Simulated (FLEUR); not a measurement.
**MnPt: which magnetic order is lowest**

Does MnPt prefer parallel or opposed moments?

Method: PBE; all-electron FLAPW, Dirac cores, scalar-relativistic bands, in FLEUR MaX-R8.1.

## 1. The starting structure

Symmetry: P4/mmm, No. 123, tetragonal system. Conventional cell: a = 2.830 Å, b = 2.830 Å, c = 3.660 Å, α = 90.00°, β = 90.00°, γ = 90.00°. Mn has 8 Pt at 2.71 Å and 4 Mn at 2.83 Å nearest. Nearest to Pt lie 8 Mn at 2.71 Å and 4 Pt at 2.83 Å. Farther neighbours are not listed.

As a file:

```xyz
2
Lattice="2.8300 0.0000 0.0000 0.0000 2.8300 0.0000 0.0000 0.0000 3.6600" Properties=species:S:1:pos:R:3 pbc="T T T"
Mn    0.0000    0.0000    0.0000
Pt    1.4150    1.4150    1.8300
```

## 2. Run 1 (ferro +)

The parallel start is the test of whether parallel moments hold.

inpgen writes inp.xml from crystal.txt; cutoffs, mixing, functional, smearing and local orbitals are then set in the file. The k list default-1 (kpts.xml, not shown) is a Γ-centred 14×14×10 mesh; where the ranks do not divide the number of points, some are split in two of half the weight.

inp.xml reads:

```
<?xml version="1.0" encoding="UTF-8" standalone="no"?>
<fleurInput fleurInputVersion="0.39">
   <comment>
      MnPt
   </comment>
   <calculationSetup>
      <cutoffs Kmax="3.6" Gmax="10.8" GmaxXC="10.8" numbands="0"/>
      <scfLoop itmax="90" minDistance="0.00002" maxIterBroyd="15" imix="Anderson" alpha="0.05" precondParam="0.0" spinf="2.0" sdNocoIR="T"/>
      <coreElectrons ctail="T" frcor="F" kcrel="0" coretail_lmax="0"/>
      <xcFunctional name="pbe" relativisticCorrections="F"/>
      <magnetism jspins="2"/>
      <soc l_soc="F" theta="0.0" phi="0.0" spav="F"/>
      <expertModes spex="0" secvar="F"/>
      <geometryOptimization l_f="F" forcealpha="1.0" forcemix="BFGS" epsdisp="0.00001" epsforce="0.00001"/>
      <ldaU l_linMix="F" mixParam="0.05" spinf="1.0"/>
   </calculationSetup>
   <cell>
      <bzIntegration valenceElectrons="31.0" mode="hist" fermiSmearingEnergy="0.0055124">
         <kPointListSelection listName="default-1"/>
         <xi:include xmlns:xi="http://www.w3.org/2001/XInclude" href="kpts.xml"> </xi:include>
      </bzIntegration>
      <xi:include xmlns:xi="http://www.w3.org/2001/XInclude" href="sym.xml"> </xi:include>
      <bulkLattice scale="1.0">
         <bravaisMatrix>
            <row-1>    5.3479249326179996     0.0000000000000000     0.0000000000000000</row-1>
            <row-2>    0.0000000000000000     5.3479249326179996     0.0000000000000000</row-2>
            <row-3>    0.0000000000000000     0.0000000000000000     6.9163976160359999</row-3>
         </bravaisMatrix>
      </bulkLattice>
   </cell>
   <atomSpecies>
      <species name="Manganese 3.500" element="Mn" atomicNumber="25">
         <mtSphere radius="2.5" gridPoints="827" logIncrement="0.015"/>
         <atomicCutoffs lmax="10" lnonsphr="8"/>
         <electronConfig flipSpins="F">
            <coreConfig>(1s1/2) (2s1/2) (2p1/2) (2p3/2)</coreConfig>
            <valenceConfig>(3s1/2) (3p1/2) (3p3/2) (4s1/2) (3d3/2) (3d5/2)</valenceConfig>
            <stateOccupation state="(3d3/2)" spinUp="1.25" spinDown="0.75"/>
            <stateOccupation state="(3d5/2)" spinUp="3.0" spinDown="0.0"/>
         </electronConfig>
         <energyParameters s="4" p="4" d="3" f="4"/>
         <lo type="SCLO" l="0" n="3" eDeriv="0"/>
         <lo type="SCLO" l="1" n="3" eDeriv="0"/>
      </species>
      <species name="Platinum (Pt)" element="Pt" atomicNumber="78">
         <mtSphere radius="2.5" gridPoints="827" logIncrement="0.016"/>
         <atomicCutoffs lmax="10" lnonsphr="8"/>
         <electronConfig flipSpins="F">
            <coreConfig>(1s1/2) (2s1/2) (2p1/2) (2p3/2) (3s1/2) (3p1/2) (3p3/2) (4s1/2) (3d3/2) (3d5/2) (4p1/2) (4p3/2) (5s1/2) (4d3/2) (4d5/2) (4f5/2) (4f7/2)</coreConfig>
            <valenceConfig>(5p1/2) (5p3/2) (6s1/2) (5d3/2) (5d5/2)</valenceConfig>
            <stateOccupation state="(6s1/2)" spinUp="0.500000" spinDown="0.500000"/>
            <stateOccupation state="(5d3/2)" spinUp="1.800000" spinDown="1.800000"/>
            <stateOccupation state="(5d5/2)" spinUp="2.700000" spinDown="2.700000"/>
         </electronConfig>
         <energyParameters s="6" p="6" d="5" f="5"/>
         <lo type="SCLO" l="1" n="5" eDeriv="0"/>
      </species>
   </atomSpecies>
   <atomGroups>
      <atomGroup species="Manganese 3.500">
         <relPos label="                   1">.0000000000 .0000000000 .0000000000</relPos>
         <force calculate="T" relaxXYZ="TTT"/>
      </atomGroup>
      <atomGroup species="Platinum (Pt)">
         <relPos label="                   2">1.000/2.000 1.000/2.000 1.000/2.000</relPos>
         <force calculate="T" relaxXYZ="TTT"/>
      </atomGroup>
   </atomGroups>
   <output dos="F" band="F" slice="F">
      <bandDOS minEnergy="-.5*Htr" maxEnergy="0.5*Htr" sigma="0.015" storeEVData="T"/>
      <plotting iplot="0" polar="F">
         <plot TwoD="T" vec1="  1.0  0.0  0.0" vec2="  0.0  1.0  0.0" vec3="  0.0  0.0  1.0" zero="  0.0  0.0  0.0" file="plot"/>
      </plotting>
      <moessbauerParams electricFieldGradient="F" isomerShift="F" coreHyperfine="F" valenceHyperfine="F"/>
   </output>
</fleurInput>
```

crystal.txt reads:

```
MnPt
&input film=F cartesian=F /
2.83000000000  0.00000000000  0.00000000000
0.00000000000  2.83000000000  0.00000000000
0.00000000000  0.00000000000  3.66000000000
1.8897261246
1.0 1.0 1.0

2
25 0.00000000000  0.00000000000  0.00000000000 : 3.500
78 0.50000000000  0.50000000000  0.50000000000

&kpt div1=14 div2=14 div3=10 gamma=T /
```

Started as:

```console
$ OMP_NUM_THREADS=1 inpgen -f crystal.txt > inpgen.log  # inp.xml is then edited as shown
$ OMP_NUM_THREADS=1 mpirun -n 4 fleur_MPI > fleur.log
```

What it wrote:

```text
Welcome to FLEUR        (www.flapw.de)
      MaX-Release 8.1          (www.max-centre.eu)

 ========== k-point set info ==========
 Selected k-point list: default-1
 k-point list type: mesh
 14 x 14 x 10
 Number of k points: 216

 ------------Calculation Setup---------------------------
 Number of MPI-tasks      :            4
 Number of PE/node        :            4
 Number of OMP-threads    :            1
 k-points in parallel     :            4
 pe's per k-point         :            1
 No of k-point loops      :           54
 Eigenvalue solver        :       lapack
 Number of basis functions:          180
 Approximate size of matrices (H+S) per k-point:         0.000 GB
 --------------------------------------------------------
 Iteration:     1   Distance:      29.03743765 me/bohr^3
 Iteration:     2   Distance:      16.43275155 me/bohr^3
 Iteration:     3   Distance:      10.83865676 me/bohr^3
 Iteration:     4   Distance:       6.82096225 me/bohr^3
 Iteration:     5   Distance:       6.67677691 me/bohr^3
 Iteration:     6   Distance:       7.15183342 me/bohr^3
 Iteration:     7   Distance:       2.79349499 me/bohr^3
 Iteration:     8   Distance:       2.01357273 me/bohr^3
 Iteration:     9   Distance:       1.14209723 me/bohr^3
 Iteration:    10   Distance:       0.95854949 me/bohr^3
 Iteration:    11   Distance:       0.27719683 me/bohr^3
 Iteration:    12   Distance:       0.26143943 me/bohr^3
 Iteration:    13   Distance:       0.03834786 me/bohr^3
 Iteration:    14   Distance:       0.02454146 me/bohr^3
 Iteration:    15   Distance:       0.01239070 me/bohr^3
 Iteration:    16   Distance:       0.01198659 me/bohr^3
 Iteration:    17   Distance:       0.01070589 me/bohr^3
 Iteration:    18   Distance:       0.00197283 me/bohr^3
 Iteration:    19   Distance:       0.00072411 me/bohr^3
 Iteration:    20   Distance:       0.00032244 me/bohr^3
 Iteration:    21   Distance:       0.00019442 me/bohr^3
 Iteration:    22   Distance:       0.00008541 me/bohr^3
 Iteration:    23   Distance:       0.00002686 me/bohr^3
 Iteration:    24   Distance:       0.00001789 me/bohr^3

 ********************************************************************
 Run finished successfully
 Stop message:
   all done
 ********************************************************************

--- out.xml (last complete iteration) ---
<iteration numberForCurrentRun="   24" overallNumber="   24">
         [... left out ...]
         <bandgap value="0.0047144611" units="eV"/>
         <sumValenceSingleParticleEnergies value="-17.4311843052" units="Htr"/>
         <FermiEnergy value="0.4045029121" units="Htr"/>
         <valenceDensity>
            <mtCharges spin="1">
               <mtCharge atomType="1" total="8.9005217" s="1.2142075" p="3.2278288" d="4.4238692" f="0.0257159"/>
               <mtCharge atomType="2" total="7.4577703" s="0.2582139" p="3.1744183" d="3.9948693" f="0.0234520"/>
            </mtCharges>
            <mtCharges spin="2">
               <mtCharge atomType="1" total="5.1588372" s="1.1928887" p="3.2110187" d="0.7247531" f="0.0224574"/>
               <mtCharge atomType="2" total="7.1164596" s="0.2872705" p="3.2001729" d="3.6118692" f="0.0137294"/>
            </mtCharges>
            <spinDependentCharge spin="1" total="17.5526071" interstitial="1.1943152" mtSpheres="16.3582920"/>
            <spinDependentCharge spin="2" total="13.4473929" interstitial="1.1720961" mtSpheres="12.2752968"/>
            <totalCharge value="31.0000000000"/>
         </valenceDensity>
         [... left out ...]
         <allElectronCharges>
            <spinDependentCharge spin="1" total="53.5526071" interstitial="1.1948230" mtSpheres="52.3577841"/>
            <spinDependentCharge spin="2" total="49.4473929" interstitial="1.1726075" mtSpheres="48.2747854"/>
            <totalCharge value="102.9999999889"/>
         </allElectronCharges>
         <magneticMomentsInMTSpheres units="muBohr">
            <globalMagMoment atomType="1" vec="0.00000   0.00000   3.74168"/>
            <localMagMoment atomType="1" vec="0.00000   0.00000   3.74168"/>
            <globalMagMoment atomType="2" vec="0.00000   0.00000   0.34131"/>
            <localMagMoment atomType="2" vec="0.00000   0.00000   0.34131"/>
         </magneticMomentsInMTSpheres>
         <moessbauerParams unitsHFF="kG" unitsIS="e/bohr^3" unitsEFG="Htr/bohr^2">
         </moessbauerParams>
         <totalEnergy value="   -19605.4054635968" units="Htr">
            <sumOfEigenvalues value="   -11999.5272006349">
               <coreElectrons value="-11982.0960163297"/>
               <valenceElectrons value="-17.4311843052"/>
            </sumOfEigenvalues>
            <densityCoulombPotentialIntegral value="-33748.0119471173"/>
            <densityEffectivePotentialIntegral value="-34283.5972753177"/>
            <chargeDenXCDenIntegral value="-409.7023923497"/>
            <FockExchangeEnergyValence value="0.0000000000"/>
            <FockExchangeEnergyCore value="0.0000000000"/>
            <atomTypeDependentContributions atomType="1">
               <electronNucleiInteractionDifferentMTs value="1382.0439948998"/>
               <MadelungTerm value="-9.6637831450"/>
            </atomTypeDependentContributions>
            <atomTypeDependentContributions atomType="2">
               <electronNucleiInteractionDifferentMTs value="23176.7785019523"/>
               <MadelungTerm value="-37.2808923740"/>
            </atomTypeDependentContributions>
            <tkbTimesEntropy value="0.0039969331"/>
            <freeEnergy value="-19605.4094605299"/>
            <extrapolationTo0K value="-19605.4074620633"/>
         </totalEnergy>
         <densityConvergence units="me/bohr^3">
            <chargeDensity spin="1" distance="0.0000106193"/>
            <chargeDensity spin="2" distance="0.0000124274"/>
            <overallChargeDensity distance="0.0000178871"/>
            <spinDensity distance="0.0000146449"/>
         </densityConvergence>
      </iteration>
```

Wall time 50 s (4 MPI ranks of Arm Neoverse V1, shared host); peak memory 0.23 GiB.

Read from the output:

```yaml
free_energy: -533490.3693 eV
program_s_band_gap_on_this_mesh_in_a_metal_only_a_level_spacing: 0.004714 eV
magnetization: 4.105 μB
final_state: ferromagnetic
largest_moment: 3.742 μB
```

After 24 cycles the largest moment stands at 3.74 μB.

## 3. Start 2: antiferro q=(0,1/2,1/2) +-

Reversing part of the moments tests the sign of the couplings between them.

The cell is doubled to 4 atoms to hold this order. Its mesh is not equivalent to the first one. The k list default-1 (kpts.xml, not shown) is a Γ-centred 13×10×10 mesh.

inp.xml, as its differences from that of step 2:

```diff
@@ -17,3 +17,3 @@
    <cell>
-      <bzIntegration valenceElectrons="31.0" mode="hist" fermiSmearingEnergy="0.0055124">
+      <bzIntegration valenceElectrons="62.0" mode="hist" fermiSmearingEnergy="0.0055124">
          <kPointListSelection listName="default-1"/>
@@ -25,4 +25,4 @@
             <row-1>    5.3479249326179996     0.0000000000000000     0.0000000000000000</row-1>
-            <row-2>    0.0000000000000000     5.3479249326179996     0.0000000000000000</row-2>
-            <row-3>    0.0000000000000000     0.0000000000000000     6.9163976160359999</row-3>
+            <row-2>    0.0000000000000000    10.6958498652359992     0.0000000000000000</row-2>
+            <row-3>    0.0000000000000000     5.3479249326179996     6.9163976160359999</row-3>
          </bravaisMatrix>
@@ -39,2 +39,15 @@
             <stateOccupation state="(3d5/2)" spinUp="3.0" spinDown="0.0"/>
+         </electronConfig>
+         <energyParameters s="4" p="4" d="3" f="4"/>
+         <lo type="SCLO" l="0" n="3" eDeriv="0"/>
+         <lo type="SCLO" l="1" n="3" eDeriv="0"/>
+      </species>
+      <species name="Manganese -3.500" element="Mn" atomicNumber="25">
+         <mtSphere radius="2.5" gridPoints="827" logIncrement="0.015"/>
+         <atomicCutoffs lmax="10" lnonsphr="8"/>
+         <electronConfig flipSpins="F">
+            <coreConfig>(1s1/2) (2s1/2) (2p1/2) (2p3/2)</coreConfig>
+            <valenceConfig>(3s1/2) (3p1/2) (3p3/2) (4s1/2) (3d3/2) (3d5/2)</valenceConfig>
+            <stateOccupation state="(3d3/2)" spinUp="0.75" spinDown="1.25"/>
+            <stateOccupation state="(3d5/2)" spinUp="0.0" spinDown="3.0"/>
          </electronConfig>
@@ -63,4 +76,9 @@
       </atomGroup>
+      <atomGroup species="Manganese -3.500">
+         <relPos label="                   2">.0000000000 1.000/2.000 .0000000000</relPos>
+         <force calculate="T" relaxXYZ="TTT"/>
+      </atomGroup>
       <atomGroup species="Platinum (Pt)">
-         <relPos label="                   2">1.000/2.000 1.000/2.000 1.000/2.000</relPos>
+         <relPos label="                   3">1.000/2.000 .0000000000 1.000/2.000</relPos>
+         <relPos label="                   4">1.000/2.000 1.000/2.000 1.000/2.000</relPos>
          <force calculate="T" relaxXYZ="TTT"/>
```

crystal.txt reads:

```
MnPt
&input film=F cartesian=F /
2.83000000000  0.00000000000  0.00000000000
0.00000000000  5.66000000000  0.00000000000
0.00000000000  2.83000000000  3.66000000000
1.8897261246
1.0 1.0 1.0

4
25 0.00000000000  0.00000000000  0.00000000000 : 3.500
25 0.00000000000  0.50000000000  0.00000000000 : -3.500
78 0.50000000000  0.00000000000  0.50000000000
78 0.50000000000  0.50000000000  0.50000000000

&kpt div1=13 div2=10 div3=10 gamma=T /
```

What it wrote:

```text
[banner, memory and clock lines left out]
Welcome to FLEUR        (www.flapw.de)
      MaX-Release 8.1          (www.max-centre.eu)

 ========== k-point set info ==========
 Selected k-point list: default-1
 k-point list type: mesh
 0 x 0 x 0
 Number of k points: 220

 ------------Calculation Setup---------------------------
 Number of PE/node        :            4
 Number of OMP-threads    :            1
 k-points in parallel     :            4
 pe's per k-point         :            1
 No of k-point loops      :           55
 Eigenvalue solver        :       lapack
 Number of basis functions:          346
 Approximate size of matrices (H+S) per k-point:         0.002 GB
 Iteration:     1   Distance:      28.12310061 me/bohr^3
 Iteration:     2   Distance:      16.35966171 me/bohr^3
 Iteration:     3   Distance:      10.97140583 me/bohr^3
 Iteration:     4   Distance:       6.90788558 me/bohr^3
 Iteration:     5   Distance:       5.44260202 me/bohr^3
 Iteration:     6   Distance:       5.10758987 me/bohr^3
 Iteration:     7   Distance:       2.20470124 me/bohr^3
 Iteration:     8   Distance:       1.43157945 me/bohr^3
 Iteration:     9   Distance:       0.88094997 me/bohr^3
 Iteration:    10   Distance:       0.60758406 me/bohr^3
 Iteration:    11   Distance:       0.24050296 me/bohr^3
 Iteration:    12   Distance:       0.07262914 me/bohr^3
 Iteration:    13   Distance:       0.02604715 me/bohr^3
 Iteration:    14   Distance:       0.01481754 me/bohr^3
 Iteration:    15   Distance:       0.00682455 me/bohr^3
 Iteration:    16   Distance:       0.00659380 me/bohr^3
 Iteration:    17   Distance:       0.00407445 me/bohr^3
 Iteration:    18   Distance:       0.00281313 me/bohr^3
 Iteration:    19   Distance:       0.00092656 me/bohr^3
 Iteration:    20   Distance:       0.00031162 me/bohr^3
 Iteration:    21   Distance:       0.00024622 me/bohr^3
 Iteration:    22   Distance:       0.00007410 me/bohr^3
 Iteration:    23   Distance:       0.00004199 me/bohr^3
 Iteration:    24   Distance:       0.00002011 me/bohr^3
 Iteration:    25   Distance:       0.00000497 me/bohr^3

 ********************************************************************
 Run finished successfully
 Stop message:
   all done
 ********************************************************************

--- out.xml (last complete iteration) ---
<iteration numberForCurrentRun="   25" overallNumber="   25">
         [... left out ...]
         <bandgap value="0.0000000000" units="eV"/>
         <sumValenceSingleParticleEnergies value="-34.9592314175" units="Htr"/>
         <FermiEnergy value="0.4101537510" units="Htr"/>
         <valenceDensity>
            <mtCharges spin="1">
               <mtCharge atomType="1" total="8.8844915" s="1.2196683" p="3.2446510" d="4.3869849" f="0.0248767"/>
               <mtCharge atomType="2" total="5.1731390" s="1.1937991" p="3.1985975" d="0.7490260" f="0.0234068"/>
               <mtCharge atomType="3" total="7.2863255" s="0.2723960" p="3.1873477" d="3.8025796" f="0.0187661"/>
            </mtCharges>
            <mtCharges spin="2">
               <mtCharge atomType="1" total="5.1731390" s="1.1937991" p="3.1985975" d="0.7490260" f="0.0234068"/>
               <mtCharge atomType="2" total="8.8844915" s="1.2196683" p="3.2446510" d="4.3869849" f="0.0248767"/>
               <mtCharge atomType="3" total="7.2863255" s="0.2723960" p="3.1873477" d="3.8025796" f="0.0187661"/>
            </mtCharges>
            <spinDependentCharge spin="1" total="31.0000000" interstitial="2.3697185" mtSpheres="28.6302815"/>
            <spinDependentCharge spin="2" total="31.0000000" interstitial="2.3697185" mtSpheres="28.6302815"/>
            <totalCharge value="62.0000000000"/>
         </valenceDensity>
         [... left out ...]
         <magneticMomentsInMTSpheres units="muBohr">
            <globalMagMoment atomType="1" vec="0.00000   0.00000   3.71135"/>
            <localMagMoment atomType="1" vec="0.00000   0.00000   3.71135"/>
            <globalMagMoment atomType="2" vec="0.00000   0.00000  -3.71135"/>
            <localMagMoment atomType="2" vec="0.00000   0.00000  -3.71135"/>
            <globalMagMoment atomType="3" vec="0.00000   0.00000   0.00000"/>
            <localMagMoment atomType="3" vec="0.00000   0.00000   0.00000"/>
         </magneticMomentsInMTSpheres>
         [... left out ...]
         <totalEnergy value="   -39210.8143885632" units="Htr">
            <sumOfEigenvalues value="   -23999.3085381828">
               <coreElectrons value="-23964.3493067653"/>
               <valenceElectrons value="-34.9592314175"/>
            </sumOfEigenvalues>
            <densityCoulombPotentialIntegral value="-67496.2469231030"/>
            <densityEffectivePotentialIntegral value="-68567.3861704895"/>
            <chargeDenXCDenIntegral value="-819.3809580252"/>
            <FockExchangeEnergyValence value="0.0000000000"/>
            <FockExchangeEnergyCore value="0.0000000000"/>
         [... left out ...]
            <tkbTimesEntropy value="0.0081270473"/>
            <freeEnergy value="-39210.8225156105"/>
            <extrapolationTo0K value="-39210.8184520868"/>
         </totalEnergy>
         <densityConvergence units="me/bohr^3">
            <chargeDensity spin="1" distance="0.0000031314"/>
            <chargeDensity spin="2" distance="0.0000031322"/>
            <overallChargeDensity distance="0.0000038184"/>
            <spinDensity distance="0.0000049652"/>
         </densityConvergence>
      </iteration>
```

Elapsed: 4 min, on 4 MPI ranks; peak memory 0.43 GiB.

Spin moment in the muffin-tin sphere by atom:

```
atom  spin moment in the muffin-tin sphere (μB)
 Mn1                                       3.71
 Mn2                                      -3.71
 Pt3                                       0.00
 Pt4                                       0.00
```

Numbers from this step:

| Item | Value |
| --- | --- |
| free energy | -1066980.8365 eV |
| program's band gap on this mesh (in a metal only a level spacing) | 0 eV |
| magnetization | 0 μB |
| final state | antiferromagnetic |

It lies 48.9 meV a seeded atom under the first start, and its largest moment is 3.71 μB against 3.74 μB.

[end of part 1 of 3]

[Logs and program files are shortened in this print: banners, set-up blocks, solver, clock and traceback lines can be left out without a mark of their own.]

[Logs are printed without paths, hosts, clocks, repeated set-up lines and the standing remarks that a program may print on its own settings, such as how far it seeks lower states.]

[Hosts, paths, dates, database ids (printed as entryN), source tags and the programs' standing remarks are cut or masked in the printed files.]

[Where a cell is said to come from a database of computed structures, the database is the Materials Project.]
